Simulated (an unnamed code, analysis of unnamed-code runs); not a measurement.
# B_Al in AlN (P6_3mc), charge +1, part 3 of 3

Wanted: the geometry of B_Al at charge +1 in AlN (P6_3mc), and the states that it brings. We take a cell of 72 host atoms with 1 Al taken out and 1 B put in.

unnamed code; plane-wave PAW DFT, PBE; relaxation and single points of a defect supercell at fixed charge in a uniform background.

So far. Step 3 (Single point on the relaxed structure): Under PBE at the first k-point of a 2×2×2 shifted mesh, the highest filled state is spin up, spread over 45 of 72 atoms, and the lowest empty one, 0.06 eV above it, is spin down, spread over 44 of 72 atoms.

### Step 4. A variation

Level of this step: plane-wave PAW DFT, PBE; relaxation of a defect supercell at fixed charge, one choice changed; PAW set soft_1 (unnamed code).

The first relaxation is repeated from another random start, with a change in its input.

Input file qp1_M1.try0/input.yaml:

```yaml
crystal:
  lattice:
    - [9.38927087, 9.0e-08, 0.0]
    - [-4.69463551, 8.13134706, 0.0]
    - [0.0, 0.0, 10.03480661]
  atoms:
    - { symbol: Al, position: [0.22222222, 0.11111111, 0.24961769] }
    - { symbol: Al, position: [0.11111111, 0.22222222, 0.49961769] }
    - { symbol: "N", position: [0.22222222, 0.11111111, 0.44038231] }
    - { symbol: "N", position: [0.11111111, 0.22222222, 0.19038231] }
    - { symbol: Al, position: [0.22222222, 0.11111111, 0.74961769] }
    - { symbol: Al, position: [0.11111111, 0.22222222, 0.99961769] }
    - { symbol: "N", position: [0.22222222, 0.11111111, 0.94038231] }
    - { symbol: "N", position: [0.11111111, 0.22222222, 0.69038231] }
    - { symbol: Al, position: [0.22222222, 0.44444444, 0.24961769] }
    - { symbol: Al, position: [0.11111111, 0.55555556, 0.49961769] }
    - { symbol: "N", position: [0.22222222, 0.44444444, 0.44038231] }
    - { symbol: "N", position: [0.11111111, 0.55555556, 0.19038231] }
    - { symbol: Al, position: [0.22222222, 0.44444444, 0.74961769] }
    - { symbol: Al, position: [0.11111111, 0.55555556, 0.99961769] }
    - { symbol: "N", position: [0.22222222, 0.44444444, 0.94038231] }
    - { symbol: "N", position: [0.11111111, 0.55555556, 0.69038231] }
    - { symbol: Al, position: [0.22222222, 0.77777778, 0.24961769] }
    - { symbol: Al, position: [0.11111111, 0.88888889, 0.49961769] }
    - { symbol: "N", position: [0.22222222, 0.77777778, 0.44038231] }
    - { symbol: "N", position: [0.11111111, 0.88888889, 0.19038231] }
    - { symbol: Al, position: [0.22222222, 0.77777778, 0.74961769] }
    - { symbol: Al, position: [0.11111111, 0.88888889, 0.99961769] }
    - { symbol: "N", position: [0.22222222, 0.77777778, 0.94038231] }
    - { symbol: "N", position: [0.11111111, 0.88888889, 0.69038231] }
    - { symbol: Al, position: [0.55555556, 0.11111111, 0.24961769] }
    - { symbol: Al, position: [0.44444444, 0.22222222, 0.49961769] }
    - { symbol: "N", position: [0.55555556, 0.11111111, 0.44038231] }
    - { symbol: "N", position: [0.44444444, 0.22222222, 0.19038231] }
    - { symbol: Al, position: [0.55555556, 0.11111111, 0.74961769] }
    - { symbol: Al, position: [0.44444444, 0.22222222, 0.99961769] }
    - { symbol: "N", position: [0.55555556, 0.11111111, 0.94038231] }
    - { symbol: "N", position: [0.44444444, 0.22222222, 0.69038231] }
    - { symbol: Al, position: [0.55555556, 0.44444444, 0.24961769] }
    - { symbol: B, position: [0.44444444, 0.55555556, 0.49961769] }
    - { symbol: "N", position: [0.55555556, 0.44444444, 0.44038231] }
    - { symbol: "N", position: [0.44444444, 0.55555556, 0.19038231] }
    - { symbol: Al, position: [0.55555556, 0.44444444, 0.74961769] }
    - { symbol: Al, position: [0.44444444, 0.55555556, 0.99961769] }
    - { symbol: "N", position: [0.55555556, 0.44444444, 0.94038231] }
    - { symbol: "N", position: [0.44444444, 0.55555556, 0.69038231] }
    - { symbol: Al, position: [0.55555556, 0.77777778, 0.24961769] }
    - { symbol: Al, position: [0.44444444, 0.88888889, 0.49961769] }
    - { symbol: "N", position: [0.55555556, 0.77777778, 0.44038231] }
    - { symbol: "N", position: [0.44444444, 0.88888889, 0.19038231] }
    - { symbol: Al, position: [0.55555556, 0.77777778, 0.74961769] }
    - { symbol: Al, position: [0.44444444, 0.88888889, 0.99961769] }
    - { symbol: "N", position: [0.55555556, 0.77777778, 0.94038231] }
    - { symbol: "N", position: [0.44444444, 0.88888889, 0.69038231] }
    - { symbol: Al, position: [0.88888889, 0.11111111, 0.24961769] }
    - { symbol: Al, position: [0.77777778, 0.22222222, 0.49961769] }
    - { symbol: "N", position: [0.88888889, 0.11111111, 0.44038231] }
    - { symbol: "N", position: [0.77777778, 0.22222222, 0.19038231] }
    - { symbol: Al, position: [0.88888889, 0.11111111, 0.74961769] }
    - { symbol: Al, position: [0.77777778, 0.22222222, 0.99961769] }
    - { symbol: "N", position: [0.88888889, 0.11111111, 0.94038231] }
    - { symbol: "N", position: [0.77777778, 0.22222222, 0.69038231] }
    - { symbol: Al, position: [0.88888889, 0.44444444, 0.24961769] }
    - { symbol: Al, position: [0.77777778, 0.55555556, 0.49961769] }
    - { symbol: "N", position: [0.88888889, 0.44444444, 0.44038231] }
    - { symbol: "N", position: [0.77777778, 0.55555556, 0.19038231] }
    - { symbol: Al, position: [0.88888889, 0.44444444, 0.74961769] }
    - { symbol: Al, position: [0.77777778, 0.55555556, 0.99961769] }
    - { symbol: "N", position: [0.88888889, 0.44444444, 0.94038231] }
    - { symbol: "N", position: [0.77777778, 0.55555556, 0.69038231] }
    - { symbol: Al, position: [0.88888889, 0.77777778, 0.24961769] }
    - { symbol: Al, position: [0.77777778, 0.88888889, 0.49961769] }
    - { symbol: "N", position: [0.88888889, 0.77777778, 0.44038231] }
    - { symbol: "N", position: [0.77777778, 0.88888889, 0.19038231] }
    - { symbol: Al, position: [0.88888889, 0.77777778, 0.74961769] }
    - { symbol: Al, position: [0.77777778, 0.88888889, 0.99961769] }
    - { symbol: "N", position: [0.88888889, 0.77777778, 0.94038231] }
    - { symbol: "N", position: [0.77777778, 0.88888889, 0.69038231] }
  host:
    repeats: [3, 3, 2]
    atoms:
      - { symbol: Al, position: [0.66666667, 0.33333333, 0.49923537] }
      - { symbol: Al, position: [0.33333333, 0.66666667, 0.99923537] }
      - { symbol: "N", position: [0.66666667, 0.33333333, 0.88076463] }
      - { symbol: "N", position: [0.33333333, 0.66666667, 0.38076463] }
total_charge: 1
basis:
  ecutwfc: 420
  xc_grid: 2
hamiltonian:
  xc: pbe
  pseudopotentials: { kind: paw, paw: { folder: soft_1 } }
kpoints:
  mp_grid: { grid: [1, 1, 1] }
magnetization:
  spin_polarized: true
  initial_magnetization: 1
  spin_locking: { lock_magnetization: hard }
scf:
  occupations: { method: cold, width: 0.2 }
  max_iter: 80
output:
  forces: true
  charged_corrections:
    epsilon: [4.49, 4.49, 4.72]
    static_epsilon: [8.15, 8.15, 9.65]
    defect_position: [0.444444, 0.555556, 0.499618]
relax:
  f_tol: 0.01
  max_steps: 40
  random_displacement: { amplitude: 0.05, seed: 2610 }
```

Launch:

```console
dft run input.yaml --threads 4 --pin off --max-ram 7536MiB --backend cpu --events-out ev --progress --plain --runs-dir out
```

Numbers of over 12 decimals in the logs are rounded to 6 here.

Log:

```text
[...]
Crystal: 72 atoms, lattice volume = 766.132 Å³
Basis set: ecut = 420 eV, 14913 PW (Γ), exchange–correlation on 128×128×144 points (8 copies of the dense FFT grid, shifted against one another)
Bands: 216, of which v1, the nominal top of the filled ones, is band 144 counted from 1 (143 counted from 0)
Symmetry: 1 space group operations
k-points: 1
[...]
Starting moments: Σ|m| = 1 μB on 72 of 72 sites
[...]
SCF iter   1: F=—  HF=-32944.842018 eV  |F-HF|=—  |Δ(HF+E_count)|=         —  Δρ=7.09e-2 (↑7.09e-2 ↓7.06e-2)  dr2=1.91e2  dr2_m=1.20e-1  M=1.000 μB ∫|m|=1.009 μB  β_m=0.30  ethr=3.10e-3  ⟨swp⟩=6.0  Hψ=1878  notcnv=0  defer=4
[...]
spin=Collinear: Kerker preconditioning applied to the charge; magnetization (m = ρ↑ − ρ↓) channel mixes plain (no charge-response kernel on spin).
SCF iter   2: F=—  HF=-32906.344937 eV  |F-HF|=—  |Δ(HF+E_count)|=    3.85e1  S|Δr|=    0.00e0  Δρ=3.91e-2 (↑3.91e-2 ↓3.84e-2)  dr2=6.14e1  dr2_m=1.37e-2  M=1.000 μB ∫|m|=1.014 μB  β_m=0.47  ethr=3.10e-3  ⟨swp⟩=2.0  Hψ=792  notcnv=0  defer=136
[...]
SCF iter  13: F=-32889.580217 eV  HF=-32889.580217 eV  |F-HF|=1.46e-8  |Δ(HF+E_count)|=   7.05e-8  S|Δr|=    0.00e0  Δρ=1.12e-6 (↑1.05e-6 ↓1.12e-6)  dr2=3.54e-8  dr2_m=1.30e-9  M=1.000 μB ∫|m|=1.136 μB  ethr=6.24e-11  ⟨swp⟩=2.0  Hψ=727  notcnv=0
SCF 1 converged in 13 iterations: F = -32889.580217 eV  dr2 = 3.54e-8
[...]
[... 1 atom left out ...]
  atom  13  Al    -0.00353086    -0.00231183    -0.00395035
  [... 19 atoms left out ...]
  atom  33  Al     0.00249032    -0.00128634    -0.00198903
  atom  34  B     -0.00022251     0.00014747     0.00583293
  atom  35  N      0.00386292    -0.00170292    -0.00097239
  [... 4 atoms left out ...]
  atom  40  N     -0.00160839     0.00035173    -0.00527392
  atom  41  Al    -0.00009587     0.00210936    -0.00165035
  [... 1 atom left out ...]
  atom  43  N     -0.00053664     0.00255467    -0.00073372
  [... 1 atom left out ...]
  atom  45  Al     0.00063910     0.00196976    -0.00348343
  [... 27 atoms left out ...]
  max |Σ_I F_I| component: 1.42e-4 eV/Å
[...]
--- Band table (eV) ---
[...]
--- Relaxed structure (6 steps of the walk, 6 accepted, 0 SCFs on fresh bases) ---
  F+E_penalty+E_count = -32893.03036379 eV   max|allowed force component| = 6.115e-3 eV/Å
  atoms:
    - { symbol: Al, position: [0.222709, 0.111416, 0.249622] }
    - { symbol: Al, position: [0.116754, 0.225541, 0.499901] }
    [... 6 atoms left out ...]
    - { symbol: Al, position: [0.227898, 0.447160, 0.253479] }
    [... 1 atom left out ...]
    - { symbol: N, position: [0.248012, 0.457214, 0.449320] }
    [... 1 atom left out ...]
    - { symbol: Al, position: [0.225125, 0.445774, 0.743009] }
    [... 19 atoms left out ...]
    - { symbol: Al, position: [0.553259, 0.447166, 0.253479] }
    - { symbol: B, position: [0.444817, 0.555622, 0.502547] }
    - { symbol: N, position: [0.543200, 0.457224, 0.449318] }
    [... 4 atoms left out ...]
    - { symbol: N, position: [0.444825, 0.555623, 0.669555] }
    - { symbol: Al, position: [0.553275, 0.772541, 0.253478] }
    [... 1 atom left out ...]
    - { symbol: N, position: [0.543226, 0.752424, 0.449316] }
    [... 1 atom left out ...]
    - { symbol: Al, position: [0.554666, 0.775327, 0.743015] }
    [... 27 atoms left out ...]
[key lines of the parts left out:]
SCF converged after 3 iterations
Magnetization: 1.0000 μB (144.0000 up, 143.0000 down)
Free energy (F): -32893.030364 eV
Fermi energy:    6.937039 (↑ 9.020771, ↓ 6.862452) eV
```

Elapsed: 44 s, on 4 threads of Arm Neoverse V2, shared host; peak memory 1.2 GiB; 2.8 min of CPU time.

The run converged with other settings, drawn as a test and not checked for convergence; the results below rest on the first set.

What was changed: wide smearing.

Its energy stands 0.032 eV above that of the sound run, in free energy, which holds the smearing's entropy term.

From the caveats of place-levels on the PBE run of this state at a 2×2×2 shifted mesh, each cut to its opening words:

- charge +1 (1 μB): it parts from the run at its places by a charge that spreads by about 3.9 Å along one vector (1.7 Å or more is wide), by its potential at epsilon [4.49, 4.49, [...]
- charge +1 (1 μB): a band-filling correction moves a carrier to the host's band edge, which changes its energy by -0.297 eV
- charge +1 (1 μB): its sublattices stand up to 0.0071 Å off the host's, which by the two runs' forces adds about +0.02 eV to its energy against the host's, and moves the band [...]
- charge +1 (1 μB): its displacements don't fall off away from the defect: farther atoms stand 0.011 Å off the host's places
- charge +1 (1 μB): its moments are held at its close (magnetization.spin_locking), by a field of 0.004 eV a Bohr magneton, and its energy and levels are of the state that this [...]

### Step 5. Summary of results

```yaml
charge: +1
total_moment: 1.00 μB, locked in the input
energy_gained_in_the_first_finished_relaxation_of_this_state_as_set_up: 3.18 eV, from the randomly displaced start
largest_displacement_from_the_ideal_sites: 0.22 Å
neighbours_of_b34: N 1.68, N 1.68, N 1.68, N 1.68, Al 3.00, Al 3.00, Al 3.00, Al 3.06, Al 3.06, Al 3.06 Å
move_of_b34_off_its_site: 0.02 Å
highest_filled_state_at_the_first_k_point: spin up, spread over 45 of 72 atoms
lowest_empty_state_at_the_first_k_point: 0.06 eV above it, spin down, spread over 44 of 72 atoms
```

In words: At charge +1 the cell relaxes by 3.18 eV from its start (a figure that depends in part on that start) in its first finished relaxation; after the last one (PBE) atoms stand up to 0.22 Å from the ideal sites; at the first k-point the highest filled state is spread over 45 of 72 atoms and the lowest empty one lies 0.06 eV above it. place-levels (PBE) holds charge +1 at 1 μB, and puts (+1/0) at -0.03 eV (with band filling) above the valence top, with a gap of 4.02 eV. The energy fell by 3.180 eV from the randomly displaced start; against the sites as typed, N35 ends farthest off, by 0.22 Å, once the mean shift is taken out. Against a neutral run at the same places, place-levels reads the difference in charge as wide (3.86 Å where it is widest against the cell, wide from 1.74 Å); the carrier so read can be that of either run. Under PBE at a 2×2×2 shifted mesh, the place-levels run that reads this state adds a band-filling term of -0.30 eV, which it does where it finds carriers beyond a band edge of the host. Under PBE the spin or a carrier reads as spread out; as far as it is, those hyperfine couplings shrink as the cell grows and aren't those of a centre alone. Keep in mind: PBE makes the gap too small and tends to spread out bound carriers; force components of up to 0.16 eV/Å remain in a run at the final settings.

[Logs are printed without paths, hosts, clocks, repeated set-up lines and the standing remarks that a program may print on its own settings, such as how far it seeks lower states.]

[Hosts, paths, dates, database ids (printed as entryN), source tags and the programs' standing remarks are cut or masked in the printed files.]

[A defect's name tells the site on which it was built; relaxed atoms can leave that site.]

[For some hosts the program warned that the k-mesh of the response run may be too coarse for force constants and the static dielectric constant; such warnings are not shown here.]
